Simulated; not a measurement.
# Starting-point dependence of the GW gap of CaSnO3 (R-3)

How much of the starting functional survives in the G0W0 gap of CaSnO3 (R-3)?

Main program and level: unnamed code; G0W0 on several functionals, plane waves, PAW.

### Step 1. The structure

Symmetry: R-3, No. 148, trigonal system. Conventional cell: a = 5.487 Å, b = 5.487 Å, c = 15.287 Å, α = 90.00°, β = 90.00°, γ = 120.00°. Nearest to Ca lie 6 O at 2.29 to 2.57 Å. Sn has 6 O at 2.01 to 2.06 Å nearest. Nearest to O lie 2 Sn at 2.01 to 2.06 Å and 2 Ca at 2.29 to 2.57 Å. Farther neighbours and most contacts between anions are not listed.

The cell and positions come from the Crystallography Open Database and are kept as given unless a step says otherwise. The default PAW set here is soft_2. Its files were made with PBE.

### Step 2. G0W0 on LDA

G0W0 replaces the xc potential by the self-energy, built once from these orbitals. Only a window of levels is corrected, while the sums run over the empty bands that the input names.

This step: G0W0 on LDA, plane waves, PAW.

Contents of input.yaml:

```yaml
crystal:
  lattice:
    - [2.7435189152, 1.5839713842, 5.0955018022]
    - [-2.7435189152, 1.5839713842, 5.0955018022]
    - [0.0, -3.1679427685, 5.0955018022]
  atoms:
    - { symbol: Ca, position: [0.633, 0.633, 0.633] }
    - { symbol: Ca, position: [0.367, 0.367, 0.367] }
    - { symbol: Sn, position: [0.8447, 0.8447, 0.8447] }
    - { symbol: Sn, position: [0.1553, 0.1553, 0.1553] }
    - { symbol: O, position: [0.8, 0.04, 0.447] }
    - { symbol: O, position: [0.04, 0.447, 0.8] }
    - { symbol: O, position: [0.447, 0.8, 0.04] }
    - { symbol: O, position: [0.2, 0.96, 0.553] }
    - { symbol: O, position: [0.96, 0.553, 0.2] }
    - { symbol: O, position: [0.553, 0.2, 0.96] }
kpoints:
  mp_grid: { grid: [4, 4, 4] }
hamiltonian:
  xc: lda
scf:
  occupations: { method: fixed }
gw:
  n_empty_bands: 853
  ecut_chi: 200.0
  qp_bands: [v3, c3]
  qp_kpoints: band_edges
  screening: { model: contour_deformation }
```

The run is started by

```console
> dft run input.yaml --threads 3 --pin off --max-ram 64512MiB --backend cuda --events-out ev --progress --plain --runs-dir out --devices 1 --max-vram 24GiB  # rebuilt from the run's record
```

Numbers of over 12 decimals in the logs are rounded to 6 here.

Log:

```text
GPUs: using 1 of 1 available (devices: 1).
Engine: dft, x86_64-unknown-linux-gnu
Pseudopotentials: kind: paw
Pseudopotential: Ca, paw, valence charge 10, recommended cutoff 420 eV (normal), Ca.paw
Pseudopotential: Sn, paw, valence charge 14, recommended cutoff 420 eV (normal), Sn.paw
Pseudopotential: O, paw, valence charge 6, recommended cutoff 420 eV (normal), O.paw
Functional definition: SPW92
  exchange = slater_x
  correlation = pw_c
device memory: the entry about to start is reckoned to put 3.6 GiB on a device that reports 59.7 GiB free (of which the cap on the GPU budget leaves the run 24.0 GiB)
GPU FFT provider: cuFFT
GPU libraries: cuBLAS 13.8.2, cuFFT 12.4.0, cuSOLVER 12.3.4
Crystal: 10 atoms, lattice volume = 132.860 Å³
Basis set: ecut = 420 eV, 2579 PW (Γ)
Bands: 52, of which v1, the nominal top of the filled ones, is band 42 counted from 1 (41 counted from 0)
Symmetry: 6 space group operations
Space group: R-3 (ITA 148), of the structure as read, at distance tolerance 5.1e-5 Å
k-points: 14 of 64
Non-local potential: Ca, projectors of the file, l = 0: 3, l = 1: 2, l = 2: 2
Non-local potential: Sn, projectors of the file, l = 0: 2, l = 1: 2, l = 2: 2, l = 3: 2
Non-local potential: O, projectors of the file, l = 0: 2, l = 1: 2, l = 2: 1
PAW form: soft (Blöchl's): semilocal exchange-correlation on the pseudo side does not see the compensation charge
PAW frozen core: Ca, regenerated for the run's functional, and the local potential with it (the file was generated under x = pbe(κ = 0.804, μ = 0.219515), c = pbe(β = 0.066725))
PAW frozen core: Sn, regenerated for the run's functional, and the local potential with it (the file was generated under x = pbe(κ = 0.804, μ = 0.219515), c = pbe(β = 0.066725))
PAW frozen core: O, regenerated for the run's functional, and the local potential with it (the file was generated under x = pbe(κ = 0.804, μ = 0.219515), c = pbe(β = 0.066725))
PAW one-centre angular grid: Ca, 110 points (default); XC on 64 Gauss nodes
PAW one-centre angular grid: Sn, 590 points (default); XC on 64 Gauss nodes
PAW one-centre angular grid: O, 110 points (default); XC on 64 Gauss nodes
Initial density: superposition of atomic densities (neutral atoms: chi_scale 0, normalization atom), corrected by the library's trained network
Initial wavefunctions: pseudopotential atomic-orbital guess
GPU buffer pool allocated for 91125 grid points (all kernels)
GPU transforms: local potential and band sums: pruned to the plane-wave sphere, on 45×45×45
Functional: x = slater, c = lda
SCF iter   1: F=—  HF=-18643.986096 eV  |F-HF|=—  |Δ(HF+E_count)|=         —  Δρ=1.64e-2  dr2=3.13e-1  ethr=1.77e-3  ⟨swp⟩=5.7  Hψ=2691  notcnv=0  defer=106
preconditioner: auto → Resta (q_TF=auto, 2.528 Å⁻¹)  ε∞=3.6  [insulator: Δε(μ)=3.115 eV  Ē_g=17.738 eV  n_scr=34 (ndim 8)  ℏωp=28.8 eV  f_vac=0.048  ε∞_Penn≈3.6]
SCF iter   2: F=—  HF=-18643.903733 eV  |F-HF|=—  |Δ(HF+E_count)|=   8.24e-2  Δρ=4.86e-3  dr2=1.25e-2  ethr=3.72e-4  ⟨swp⟩=2.0  Hψ=1107  notcnv=0  defer=111
SCF iter   3: F=—  HF=-18643.900025 eV  |F-HF|=—  |Δ(HF+E_count)|=   3.71e-3  Δρ=2.07e-3  dr2=3.33e-3  ethr=1.49e-5  ⟨swp⟩=2.7  Hψ=1348  notcnv=0  defer=112
SCF iter   4: F=—  HF=-18643.899282 eV  |F-HF|=—  |Δ(HF+E_count)|=   7.43e-4  Δρ=9.63e-4  dr2=8.19e-4  ethr=3.97e-6  ⟨swp⟩=1.9  Hψ=699  notcnv=0  defer=112
SCF iter   5: F=—  HF=-18643.899020 eV  |F-HF|=—  |Δ(HF+E_count)|=   2.62e-4  Δρ=2.07e-4  dr2=5.11e-5  ethr=9.75e-7  ⟨swp⟩=2.1  Hψ=1257  notcnv=0  defer=112
SCF iter   6: F=—  HF=-18643.899010 eV  |F-HF|=—  |Δ(HF+E_count)|=   9.55e-6  Δρ=2.55e-5  dr2=1.04e-6  ethr=6.08e-8  ⟨swp⟩=2.5  Hψ=1308  notcnv=0  defer=84
SCF iter   7: F=-18643.899010 eV  HF=-18643.899010 eV  |F-HF|=2.62e-10  |Δ(HF+E_count)|=   1.02e-7  Δρ=4.37e-6  dr2=3.25e-8  ethr=1.19e-10  ⟨swp⟩=14.9  Hψ=3671  notcnv=0
SCF 1 converged in 7 iterations: F = -18643.899010 eV  dr2 = 3.25e-8
  greatest PAW one-centre occupation: 0.998 electrons in one spin orbital (limit 2), on the Sn atom at site 3 (counted from 0), in its partial waves of l = 2
device memory: the entry about to start is reckoned to put 4.5 GiB (of the 4.6 GiB reckoned in all, the device holds 0.1 GiB already) on a device that reports 59.6 GiB free (of which the cap on the GPU budget leaves the run 24.0 GiB)
NSCF: frozen V_eff on 14 k-points
the band table was solved once the SCF had ended and its energy, with any forces and stress, was formed, with the checks that follow a solve (2875 applications of the Hamiltonian). They found nothing against the state; the energy, forces and stress were not computed again (output.eigenvalues in the input reference)
device memory: the entry about to start is reckoned to put 6.0 GiB on a device that reports 59.7 GiB free (of which the cap on the GPU budget leaves the run 24.0 GiB)
NSCF: frozen V_eff on 14 k-points
G₀W₀ screening: q 1/14
[... further progress lines ...]
device memory: the entry about to start is reckoned to put 1.1 GiB on a device that reports 66.5 GiB free (of which the cap on the GPU budget leaves the run 24.0 GiB)
NSCF: frozen V_eff on 1 k-points
device memory: the entry about to start is reckoned to put 1.1 GiB on a device that reports 66.5 GiB free (of which the cap on the GPU budget leaves the run 24.0 GiB)
NSCF: frozen V_eff on 1 k-points
device memory: the entry about to start is reckoned to put 1.1 GiB on a device that reports 66.5 GiB free (of which the cap on the GPU budget leaves the run 24.0 GiB)
NSCF: frozen V_eff on 1 k-points
SCF converged after 7 iterations
Free energy (F): -18643.899010 eV
Harris-Foulkes:  -18643.899010 eV  (|F-HF|=2.62e-10)
Internal energy: -18643.899010 eV  (E = F + TS)
E sigma→0 (E₀):  -18643.899010 eV
Fermi energy:    7.351563 eV
--- Per-component energies (eV) ---
  E_band       = -392.551379
  E_kinetic    = 1992.322725
  E_local      = -5371.677290  (includes V_loc(G=0)·N_el)
  E_nonlocal   = 384.648272
  E_hartree    = 2399.593378
  E_xc         = -1462.599989
  E_vxc        = -1097.516923  (∫ρ·V_xc dr)
  E_paw        = -10529.076309  (= ΣΔE_a)
  E_vpaw       = -1099.533841  (= ΣTr[D̂ρ^β])
  E_aug_tail   = 0.014891  (compensation charges beyond the density's cutoff)
  E_ewald      = -6059.122345
  E_core_change = 1.997657  (= ΣΔE_core)
  E_smearing   = -0.000000  (= −TS)
  E_closure    = 0.000000  (closes the sum)
  Σ components = -18643.899010   (vs F -18643.899010, Δ=0.00e0)
--- Band table (eV; the first three rows and the last of 14) ---
  k-point 0: bands = [... 38 lower, 6.9840, 7.0036, 7.0333, 7.0333, 10.6193, 13.8417, 14.0751, 14.0751, ... 6 higher]
  k-point 1: bands = [... 38 lower, 6.9715, 7.0465, 7.1306, 7.2427, 11.6545, 13.5907, 13.7833, 13.9021, ... 6 higher]
  k-point 2: bands = [... 38 lower, 7.0180, 7.1282, 7.1534, 7.1701, 12.8994, 13.4098, 13.8443, 13.8680, ... 6 higher]
  k-point 13: bands = [... 38 lower, 7.1451, 7.1451, 7.1512, 7.1512, 12.0188, 13.7407, 14.2604, 14.2604, ... 6 higher]
--- G₀W₀: contour deformation, 6 samples at zero and on the imaginary axis and 2 off it, 64 q-points, 853 empty bands' worth ---
  eigenvalues of the whole cell's RPA ε∞ on this k-mesh (on a slab, of 1 + 4πα/V) = 3.3995, 3.7821, 3.7821; static W/v taken at q = 0 is 0.273156
  bands read: the sum over 895 bands ends inside a degenerate multiplet in 1 slot, whose members it reads at an even weight; the widest, k=0: bands 895 to 896 (counted from 1) at 1/2 each
  gw.qp_kpoints: band_edges: 14 of 14 stored k-points solved, in 1 pass; an edge of the gap read off the rows below is read off those points alone
    ik  band        ε_KS         Σx   Σc(E_QP)       V_xc       Z   E_QP_lin       E_QP  E_QP is
     0    40      7.0036   -25.7752     4.2599   -20.5762  0.7565     6.0526     6.0647  root
     0    41      7.0333   -25.9221     4.1496   -20.8041  0.7592     6.0523     6.0650  root
     0    42      7.0333   -25.9221     4.1496   -20.8041  0.7592     6.0523     6.0650  root
     0    43     10.6193   -11.4257    -3.6293   -15.9957  0.8268    11.5655    11.5600  root
     0    44     13.8417    -7.6479    -5.0355   -14.6201  0.8142    15.8288    15.7785  root
     0    45     14.0751    -8.4121    -5.2254   -15.6936  0.8095    16.1912    16.1311  root
     1    40      7.0465   -25.9675     4.2678   -20.7243  0.7581     6.0580     6.0711  root
     1    41      7.1306   -25.8931     4.2582   -20.6620  0.7571     6.1446     6.1577  root
     1    42      7.2427   -26.2851     4.1567   -21.1753  0.7590     6.2777     6.2896  root
     1    43     11.6545   -12.7015    -3.6896   -17.4485  0.8154    12.7199    12.7119  root
     1    44     13.5907    -7.4443    -4.8848   -14.1380  0.8203    15.4397    15.3997  root
     1    45     13.7833    -8.6133    -5.0706   -15.6142  0.8130    15.7622    15.7137  root
     2    40      7.1282   -26.1134     4.3176   -20.8138  0.7567     6.1330     6.1463  root
     2    41      7.1534   -25.9231     4.3093   -20.6202  0.7576     6.1462     6.1599  root
     2    42      7.1701   -25.7592     4.3825   -20.3773  0.7555     6.1567     6.1708  root
     2    43     12.8994   -12.8554    -4.2651   -18.4519  0.8070    14.2474    14.2308  root
     2    44     13.4098    -9.3512    -4.7809   -15.8114  0.8174    15.1204    15.0889  root
     2    45     13.8443    -8.3821    -5.1241   -15.4995  0.8102    15.8924    15.8377  root
     3    40      6.9694   -25.9194     4.1627   -20.8191  0.7585     6.0200     6.0319  root
     3    41      7.1841   -26.0701     4.2043   -20.8917  0.7582     6.1972     6.2100  root
     3    42      7.3408   -26.3368     4.2364   -21.1354  0.7585     6.3634     6.3757  root
     3    43     11.7504   -12.7344    -3.7903   -17.6392  0.8153    12.8740    12.8649  root
     3    44     13.4312    -7.2693    -4.8601   -13.9197  0.8223    15.2600    15.2216  root
     3    45     13.8930    -8.4450    -5.1300   -15.5661  0.8118    15.9377    15.8840  root
[...]
12    44     13.3026   -10.7599    -4.7207   -17.1213  0.8118    14.9725    14.9430  root
    12    45     13.6936    -8.0672    -4.8837   -14.7592  0.8158    15.5430    15.5019  root
    13    40      7.1451   -26.0513     4.1626   -20.9156  0.7602     6.1593     6.1720  root
    13    41      7.1512   -26.3075     4.2190   -21.1229  0.7581     6.1730     6.1856  root
    13    42      7.1512   -26.3075     4.2190   -21.1229  0.7581     6.1730     6.1856  root
    13    43     12.0188   -13.6685    -3.9625   -18.8346  0.8108    13.2335    13.2222  root
    13    44     13.7407   -10.6704    -4.0812   -15.8761  0.8129    14.8778    14.8652  root
    13    45     14.2604    -8.4317    -5.3539   -15.9282  0.8064    16.4730    16.4030  root
```

Wall time 86 s (1 × NVIDIA H100 80GB HBM3 (shared by 3 runs) with 3 threads of AMD EPYC 7R13 (Zen 3), shared host); peak memory 3.5 GiB.

The column dr2 measures how far the density is from self-consistency, as an energy; F and HF (Harris–Foulkes) agree once it is small.

Numbers from this step:

- bands summed: 895
- RPA ε∞ on this mesh (eigenvalues): 3.399, 3.782, 3.782
- plane waves in the screening matrix: 851
- q-points in the mesh: 64
- G0W0 gap on the mesh: 5.184 eV
- k of the valence top: 0, 0.25, 0.25
- k of the conduction bottom: 0, 0, 0
- starting gap on the mesh: 3.268 eV
- Z at the valence top: 0.7585
- Z at the conduction bottom: 0.8268
- least direct G0W0 gap on the computed points: 5.495 eV

The gap on the mesh goes from 3.27 eV to 5.18 eV, a correction of +1.92 eV. Between the two edge states, bare exchange in place of the xc potential would open the gap by 9.77 eV, and correlation takes back 7.87 eV.

(Continued in part 2 of 2.)

[Paths, hosts, dates, memory and timing lines, banners, echoed tables and standing remarks are left out of the program output.]

[Logs are printed without paths, hosts, clocks, repeated set-up lines and the standing remarks that a program may print on its own settings, such as how far it seeks lower states.]

[Runs of the session that timed out or met a known fault of the program may be left out.]

[Cells called generated may have been cut or substituted from an entry of the Crystallography Open Database or the Materials Project.]

[Hosts, paths, dates, database ids (printed as entryN), source tags and the programs' standing remarks are cut or masked in the printed files.]
